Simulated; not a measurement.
**CeNiC2: Hubbard U from linear response**

Aim: a Hubbard U for Ce and Ni in CeNiC2 from linear response.

Calculated with an electronic-structure code; functionals named at each step; plane waves, collinear spin, no spin–orbit coupling.

In doubt: a part-filled 4f shell, where there is one, can sit in one of many states, so energies may not be the lowest and differences between runs may mislead; too few empty bands were carried (step 3), so the values of those runs are not to be relied on.

### Step 1. The starting structure

Symmetry: Amm2, No. 38, orthorhombic system. Conventional cell: a = 3.863 Å, b = 4.509 Å, c = 6.059 Å, α = 90.00°, β = 90.00°, γ = 90.00°. Nearest to Ce lie 8 C at 2.73 to 2.78 Å and 6 Ni at 3.04 to 3.07 Å. Ni has 4 C at 1.95 to 2.00 Å and 6 Ce at 3.04 to 3.07 Å nearest. C has 1 C at 1.38 Å and 2 Ni at 1.95 to 2.00 Å and 4 Ce at 2.73 to 2.78 Å nearest. Farther neighbours are not listed.

The cell comes from a database of computed structures, and need not be the one that the compound takes in experiment.

Open 4f shells have many stationary orbital fillings and no spin–orbit coupling acts here, so energy differences of a few meV can stem from the filling and not from the order.

### Step 2. The reference order

The response depends on the magnetic state, so a state is chosen first, with a typed U.

One start converged, under PBE with U = 6.12 eV on Ce f.

input.yaml

```yaml
crystal:
  lattice:
    - [3.86306801, 0.0, 0.0]
    - [0.0, 2.254483569, 3.029433227]
    - [0.0, -2.254483569, 3.029433227]
  atoms:
    - { symbol: Ce, position: [0.0, 0.99335559, 0.99335559], spin: 1.0 }
    - { symbol: Ni, position: [0.5, 0.59890252, 0.59890252], spin: 1.0 }
    - { symbol: C, position: [0.5, 0.44231236, 0.13702953] }
    - { symbol: C, position: [0.5, 0.13702953, 0.44231236] }
magnetization:
  spin_polarized: true
kpoints:
  mp_grid: { grid: [10, 11, 11] }
hamiltonian:
  xc: pbe
  hubbard: { sites: [{ species: Ce, l: f, u_eff: 6.12 }] }
scf:
  occupations: { method: fermi_dirac, width: 0.1 }
output:
  eigenvalues: true
```

Run with:

```console
> dft run input.yaml --threads 2 --pin off --max-ram 5120MiB --backend cpu --events-out ev --progress --plain --runs-dir out
```

Numbers of over 12 decimals in the logs are rounded to 6 here.

Log:

```text
Ce: projections on atomic orbitals take those of the free atom [Kr 4d10] 4f1 5s2 5p6 5d1 6s2, of charge +0.00 (hamiltonian.pseudopotentials.projection_atoms); the dataset's partial waves leave at most 1.4e-5 of an orbital's norm unspanned inside its sphere
Ni: projections on atomic orbitals take those of the free atom [Ne] 3s2 3p6 3d8 4s2, of charge +0.00 (hamiltonian.pseudopotentials.projection_atoms); the dataset's partial waves leave at most 1.6e-6 of an orbital's norm unspanned inside its sphere
C: projections on atomic orbitals take those of the free atom [He] 2s2 2p2, of charge +0.00 (hamiltonian.pseudopotentials.projection_atoms); the dataset's partial waves leave at most 3.7e-9 of an orbital's norm unspanned inside its sphere
band count auto-derived: 29 (N_el = 38.0; filled up to band 19; 24 by the electrons, moments and atoms)
Engine: dft, aarch64-unknown-linux-gnu
Pseudopotentials: kind: paw
Pseudopotential: Ce, paw, valence charge 12, recommended cutoff 420 eV (normal), Ce.paw
Pseudopotential: Ni, paw, valence charge 18, recommended cutoff 420 eV (normal), Ni.paw
Pseudopotential: C, paw, valence charge 4, recommended cutoff 420 eV (normal), C.paw
Functional definition: PBE
  parameter kappa = 0.804
  parameter beta = 0.066725
  exchange = pbe_x(kappa = kappa, mu = beta*pi^2/3)
  correlation = pbe_c(beta = beta)
Crystal: 4 atoms, lattice volume = 52.768 Å³
Basis set: ecut = 420 eV, 1009 PW (Γ)
Bands: 34, of which v1, the nominal top of the filled ones, is band 19 counted from 1 (18 counted from 0)
Symmetry: 4 space group operations
[...]
Magnetization: 1.0804 μB (19.5402 up, 18.4598 down)
Absolute magnetization: 1.1066 μB (∫|ρ↑−ρ↓|, with the PAW one-centre terms)
Spin contamination: 0.0560 ħ² per cell (⟨S²⟩ above its minimum at these occupations)
Per-site moments (μB) at R_I (Å): [(0.972103, 1.124223), (0.011165, 0.802950), (-0.00155155, 0.567810), (-0.00155155, 0.567810)]
Free energy (F): -12917.289926 eV
Harris-Foulkes:  -12917.289926 eV  (|F-HF|=4.07e-9)
Internal energy: -12917.233425 eV  (E = F + TS)
E sigma→0 (E₀):  -12917.261676 eV
Entropy (-TS):   -0.056502 eV (-14.125 meV/atom)
Fermi energy:    14.859119 eV
--- Per-component energies (eV) ---
  E_band       = -306.464051
  E_kinetic    = 831.932230
  E_local      = -5183.558273  (includes V_loc(G=0)·N_el)
  E_nonlocal   = 647.545826
  E_hartree    = 2188.327491
  E_xc         = -405.550778
  E_vxc        = -478.107047  (∫ρ·V_xc dr)
  E_hubbard    = 0.327790  (on-site DFT+U / exact-exchange correction)
  E_vhub       = -2.679128  (the Hubbard potential's part of the band-sum identity)
  E_paw        = -7304.600646  (= ΣΔE_a)
  E_vpaw       = -498.247132  (= ΣTr[D̂ρ^β])
  E_aug_tail   = 0.000524  (compensation charges beyond the density's cutoff)
  E_ewald      = -3691.657589
  E_smearing   = -0.056502  (= −TS)
  E_closure    = 0.000000  (closes the sum)
  Σ components = -12917.289926   (vs F -12917.289926, Δ=0.00e0)
--- Band table (eV; the first three rows and the last of 672) ---
  k-point 0 ↑: bands = [... 15 lower, 12.3219, 12.6962, 13.1791, 13.7973, 15.0745, 15.4826, 16.2024, 17.9405, ... 11 higher]
  k-point 1 ↑: bands = [... 15 lower, 12.2858, 12.6782, 13.0402, 13.6783, 15.0686, 15.6979, 16.2275, 17.8978, ... 11 higher]
  k-point 2 ↑: bands = [... 15 lower, 12.2885, 12.5509, 12.7651, 13.5187, 15.0689, 16.1176, 16.2528, 18.0495, ... 11 higher]
  k-point 335 ↓: bands = [... 15 lower, 12.7394, 12.9751, 13.2597, 14.7254, 17.1755, 18.2733, 18.9229, 18.9606, ... 11 higher]
Occupation matrices written to <dir>
[key lines of the parts left out:]
SCF converged after 19 iterations (8 of them in the search for the orbital order of the open f shells)
```

Run time: 2.8 min. Hardware: 2 threads of Arm Neoverse V2, shared host; peak memory 1.3 GiB.

Spin moment in the sphere by atom:

| atom | spin moment in the sphere (μB) |
| --- | --- |
| Ce1 | 0.972 |
| Ni2 | 0.011 |
| C3 | -0.002 |
| C4 | -0.002 |

### Step 3. PBE, one cell

The cheapest recipe shifts the site in the one cell.

input.yaml

```yaml
crystal:
  lattice:
    - [3.86306801, 0.0, 0.0]
    - [0.0, 2.254483569, 3.029433227]
    - [0.0, -2.254483569, 3.029433227]
  atoms:
    - { symbol: Ce, position: [0.0, 0.99335559, 0.99335559], spin: 1.1 }
    - { symbol: Ni, position: [0.5, 0.59890252, 0.59890252] }
    - { symbol: C, position: [0.5, 0.44231236, 0.13702953] }
    - { symbol: C, position: [0.5, 0.13702953, 0.44231236] }
magnetization:
  spin_polarized: true
kpoints:
  mp_grid: { grid: [7, 8, 8] }
hamiltonian:
  xc: pbe
  hubbard:
    sites:
      - { species: Ce, l: f, u_eff: linear-response }
      - { species: Ni, l: d, u_eff: linear-response }
scf:
  occupations: { method: fermi_dirac, width: 0.1 }
output:
  eigenvalues: true
```

Log:

```text
[...]
davidson cushion auto → on  (block headroom 4 < Hubbard manifold empty extent 8; pin scf.eigensolver.cushion to override)
LR-U cycle 1: input U_eff = [0.000, 0.000] eV
Crystal: 4 atoms, lattice volume = 52.768 Å³
Basis set: ecut = 420 eV, 1009 PW (Γ)
Bands: 24, of which v1, the nominal top of the filled ones, is band 19 counted from 1 (18 counted from 0)
Symmetry: 4 space group operations
[...]
k-points: 84 of 448 (time reversal used)
[...]
Starting moments: Σ|m| = 1.1 μB on 1 of 4 sites
[...]
iter 1 solved again at ethr=4.40e-2 eV; its pass at ethr=1.00e-1 eV (dr2=1.67e1 eV) is discarded
[...]
SCF iter  18: F=—  HF=-12918.226628 eV  |F-HF|=—  |Δ(HF+E_count)|=   2.54e-5  Δρ=2.25e-4 (↑1.75e-4 ↓2.25e-4)  dr2=5.39e-5  dr2_m=7.54e-7  M=0.568 μB ∫|m|=0.580 μB  β_m=0.30  ethr=4.54e-8  ⟨swp⟩=4.1  Hψ=11710  notcnv=0
[...]
spin-set hold released at iteration 18 (site moments' squared step at or under half its running peak, from the soft ceiling on): the magnetisation degrees of freedom join the quasi-Newton model from the next iteration; the mixer history was flushed
SCF iter  19: F=—  HF=-12918.226644 eV  |F-HF|=—  |Δ(HF+E_count)|=   1.55e-5  Δρ=1.46e-4 (↑1.46e-4 ↓9.82e-5)  dr2=7.33e-6  dr2_m=5.11e-6  M=0.570 μB ∫|m|=0.582 μB  β_m=0.38  ethr=4.54e-8  ⟨swp⟩=4.0  Hψ=11343  notcnv=0
[...]
SCF iter  35: F=-12918.226699 eV  HF=-12918.226699 eV  |F-HF|=3.64e-12  |Δ(HF+E_count)|=  5.46e-12  Δρ=7.00e-8 (↑7.00e-8 ↓2.05e-8)  dr2=4.42e-12  dr2_m=3.99e-13  M=0.587 μB ∫|m|=0.600 μB  ethr=1.05e-12 (applied; sched 1.00e-12)  ⟨swp⟩=2.0  Hψ=8904  notcnv=0
the highest band holds 1.592e-2 of 1 at k-index 82 (spin ↑), k = (0.4286, 0.3750, -0.3750), over the threshold 1e-3 (by scf.eigensolver.empty_state_threshold) — raise scf.n_extra_bands (try 28 bands in all)
SCF 1 converged in 35 iterations: F = -12918.226699 eV  dr2 = 4.42e-12
[...]
SCF 2 converged in 14 iterations: F = -12918.212735 eV  dr2 = 4.70e-12
[...]
eigensolver tolerance schedule calibrated: the retry pair's looser diagonalisation under-reported the residual by θ = 0.50 (0.20/decade); ethr = c·dr2/N_el runs at the constant in force after the calibration composes with the one it found (an armed cap, an earlier calibration), c = 2.4e-2
[...]
SCF 3 converged in 13 iterations: F = -12918.118486 eV  dr2 = 3.87e-12
LR-U cycle 1: largest |computed − input| of the U and V asked for = 8.8086 eV
LR-U result after 1 cycle(s), on one cell, whose images are shifted too, at d_alpha = 0.0125 eV:
  orbit [0]: n₀ = 1.1182, χ₀ = -1.1501 eV⁻¹, χ = -0.1665 eV⁻¹, U = 5.106 eV (written back: yes)
[...]
Signs of the perturbation — each orbit's converged response is one sign's alone; on orbit [0], the minus sign is not solved: the plus sign's trace and free energy read its response alike; on orbit [1], the minus sign is not solved: the plus sign's trace and free energy read its response alike
[...]
spin-set hold released at iteration 11 (site moments contracting): the magnetisation degrees of freedom join the quasi-Newton model from the next iteration; the mixer history was flushed
[...]
SCF 4 converged in 35 iterations: F = -12912.965943 eV  dr2 = 8.29e-9
[...]
SCF converged after 35 iterations
Magnetization: 1.1781 μB (19.5890 up, 18.4110 down)
Absolute magnetization: 1.4720 μB (∫|ρ↑−ρ↓|, with the PAW one-centre terms)
[...]
Per-site moments (μB) at R_I (Å): [(0.947421, 1.124223), (0.278285, 0.802950), (-0.024139, 0.567810), (-0.024139, 0.567810)]
Free energy (F): -12912.965943 eV
[...]
Internal energy: -12912.913623 eV  (E = F + TS)
E sigma→0 (E₀):  -12912.939783 eV
Entropy (-TS):   -0.052319 eV (-13.080 meV/atom)
Fermi energy:    14.643219 eV
[...]
--- Band table (eV; the first three rows and the last of 168) ---
  k-point 0 ↑: bands = [... 15 lower, 11.2447, 12.1533, 12.4957, 12.8784, 14.7069, 15.2605, 16.9883, 17.3255, ... 1 higher]
  k-point 1 ↑: bands = [... 15 lower, 11.2337, 12.1916, 12.2796, 12.6558, 14.7262, 15.5590, 16.8190, 17.3175, ... 1 higher]
  k-point 2 ↑: bands = [... 15 lower, 11.2573, 11.7032, 12.2523, 12.5552, 14.6706, 16.2013, 16.4535, 17.4699, ... 1 higher]
  k-point 83 ↓: bands = [... 15 lower, 11.5862, 12.2085, 12.3951, 14.4945, 16.8196, 18.0526, 18.1120, 18.1584, ... 1 higher]
Occupation matrices written to <dir>
```

Wall time 2.7 min (2 threads); peak memory 0.62 GiB; 5.2 min of CPU time.

Site by site:

| site | electrons | χ₀ (1/eV) | χ (1/eV) | U (eV) |
| --- | --- | --- | --- | --- |
| Ce1 | 1.118 | -1.150 | -0.1665 | 5.11 |
| Ni2 | 8.658 | -0.5108 | -0.09229 | 8.81 |

For Ce1 the on-site elements alone give 1/χ₀ − 1/χ = 5.14 eV, the inverses of the full matrices 4.92 eV, and the program reports 5.11 eV, after an interpolation towards a dense mesh that it makes on unshifted meshes and on single cells of several shells. The state, moments and gap printed next belong to the closing SCF at this U.

This step gave:

```
magnetization  : 1.178 μB
final state    : ferromagnetic
largest moment : 0.947 μB
```

U on Ce is 5.11 eV. All images of the site are shifted together here, so the value is not converged.

### Step 4. PBE, q-mesh 2×2×2

A mesh of wavevectors stands for a supercell in which the shifted site is farther from its images.

input.yaml, as its differences from that of step 3:

```diff
@@ -13,3 +13,3 @@
 kpoints:
-  mp_grid: { grid: [7, 8, 8] }
+  mp_grid: { grid: [8, 8, 8] }
 hamiltonian:
@@ -20,2 +20,3 @@
       - { species: Ni, l: d, u_eff: linear-response }
+    lr: { qmesh: [2, 2, 2] }
 scf:
```

Log:

```text
Ce: projections on atomic orbitals take those of the free atom [Kr 4d10] 4f1 5s2 5p6 5d1 6s2, of charge +0.00 (hamiltonian.pseudopotentials.projection_atoms); the dataset's partial waves leave at most 1.4e-5 of an orbital's norm unspanned inside its sphere
Ni: projections on atomic orbitals take those of the free atom [Ne] 3s2 3p6 3d8 4s2, of charge +0.00 (hamiltonian.pseudopotentials.projection_atoms); the dataset's partial waves leave at most 1.6e-6 of an orbital's norm unspanned inside its sphere
C: projections on atomic orbitals take those of the free atom [He] 2s2 2p2, of charge +0.00 (hamiltonian.pseudopotentials.projection_atoms); the dataset's partial waves leave at most 3.7e-9 of an orbital's norm unspanned inside its sphere
Engine: dft, aarch64-unknown-linux-gnu
Pseudopotentials: kind: paw
Pseudopotential: Ce, paw, valence charge 12, recommended cutoff 420 eV (normal), Ce.paw
Pseudopotential: Ni, paw, valence charge 18, recommended cutoff 420 eV (normal), Ni.paw
Pseudopotential: C, paw, valence charge 4, recommended cutoff 420 eV (normal), C.paw
Functional definition: PBE
  parameter kappa = 0.804
  parameter beta = 0.066725
  exchange = pbe_x(kappa = kappa, mu = beta*pi^2/3)
  correlation = pbe_c(beta = beta)
davidson cushion auto → on  (block headroom 4 < Hubbard manifold empty extent 8; pin scf.eigensolver.cushion to override)
LR-U cycle 1: input U_eff = [0.000, 0.000] eV
Crystal: 4 atoms, lattice volume = 52.768 Å³
Basis set: ecut = 420 eV, 1009 PW (Γ)
Bands: 24, of which v1, the nominal top of the filled ones, is band 19 counted from 1 (18 counted from 0)
Symmetry: 4 space group operations
[...]
Magnetization: 0.8626 μB (19.4313 up, 18.5687 down)
Absolute magnetization: 1.3043 μB (∫|ρ↑−ρ↓|, with the PAW one-centre terms)
Spin contamination: 0.2187 ħ² per cell (⟨S²⟩ above its minimum at these occupations)
Per-site moments (μB) at R_I (Å): [(0.939620, 1.124223), (-0.185388, 0.802950), (0.00978088, 0.567810), (0.00978088, 0.567810)]
Free energy (F): -12912.820768 eV
Harris-Foulkes:  -12912.820768 eV  (|F-HF|=4.47e-8)
Internal energy: -12912.766715 eV  (E = F + TS)
E sigma→0 (E₀):  -12912.793742 eV
Entropy (-TS):   -0.054053 eV (-13.513 meV/atom)
Fermi energy:    14.665798 eV
--- Per-component energies (eV) ---
  E_band       = -306.038236
  E_kinetic    = 836.076260
  E_local      = -5229.048274  (includes V_loc(G=0)·N_el)
  E_nonlocal   = 658.860692
  E_hartree    = 2227.616425
  E_xc         = -405.209300
  E_vxc        = -477.621117  (∫ρ·V_xc dr)
  E_hubbard    = 4.244529  (on-site DFT+U / exact-exchange correction)
  E_vhub       = -34.808461  (the Hubbard potential's part of the band-sum identity)
  E_paw        = -7313.649985  (= ΣΔE_a)
  E_vpaw       = -514.730263  (= ΣTr[D̂ρ^β])
  E_aug_tail   = 0.000527  (compensation charges beyond the density's cutoff)
  E_ewald      = -3691.657589
  E_smearing   = -0.054053  (= −TS)
  E_closure    = -0.000000  (closes the sum)
  Σ components = -12912.820768   (vs F -12912.820768, Δ=0.00e0)
--- Band table (eV; the first three rows and the last of 210) ---
  k-point 0 ↑: bands = [... 15 lower, 11.2725, 11.8502, 12.8536, 13.4436, 14.7846, 15.9368, 16.9489, 17.6449, ... 1 higher]
  k-point 1 ↑: bands = [... 15 lower, 11.2796, 11.8820, 12.4004, 13.4134, 14.9283, 16.1126, 16.8147, 17.6172, ... 1 higher]
  k-point 2 ↑: bands = [... 15 lower, 11.3359, 11.7005, 11.9269, 13.1570, 15.1752, 16.4792, 16.5448, 17.7901, ... 1 higher]
  k-point 104 ↓: bands = [... 15 lower, 11.3581, 11.5175, 11.9599, 14.4866, 16.9192, 18.4227, 18.4729, 18.4741, ... 1 higher]
End of that report.
Error: SIGTERM received: cancelled by the caller after 4 completed SCF iterations
```

It took 12 min on 2 threads; peak memory 1.3 GiB.

The run was stopped unfinished when the time set aside for it ran out, so what it printed is not taken as a result.

[end of part 1 of 2]

[Logs and program files are shortened in this print: banners, set-up blocks, solver, clock and traceback lines can be left out without a mark of their own.]

[Logs are printed without paths, hosts, clocks, repeated set-up lines and the standing remarks that a program may print on its own settings, such as how far it seeks lower states.]

[Hosts, paths, dates, database ids (printed as entryN), source tags and the programs' standing remarks are cut or masked in the printed files.]

[Where a cell is said to come from a database of computed structures, the database is the Materials Project.]
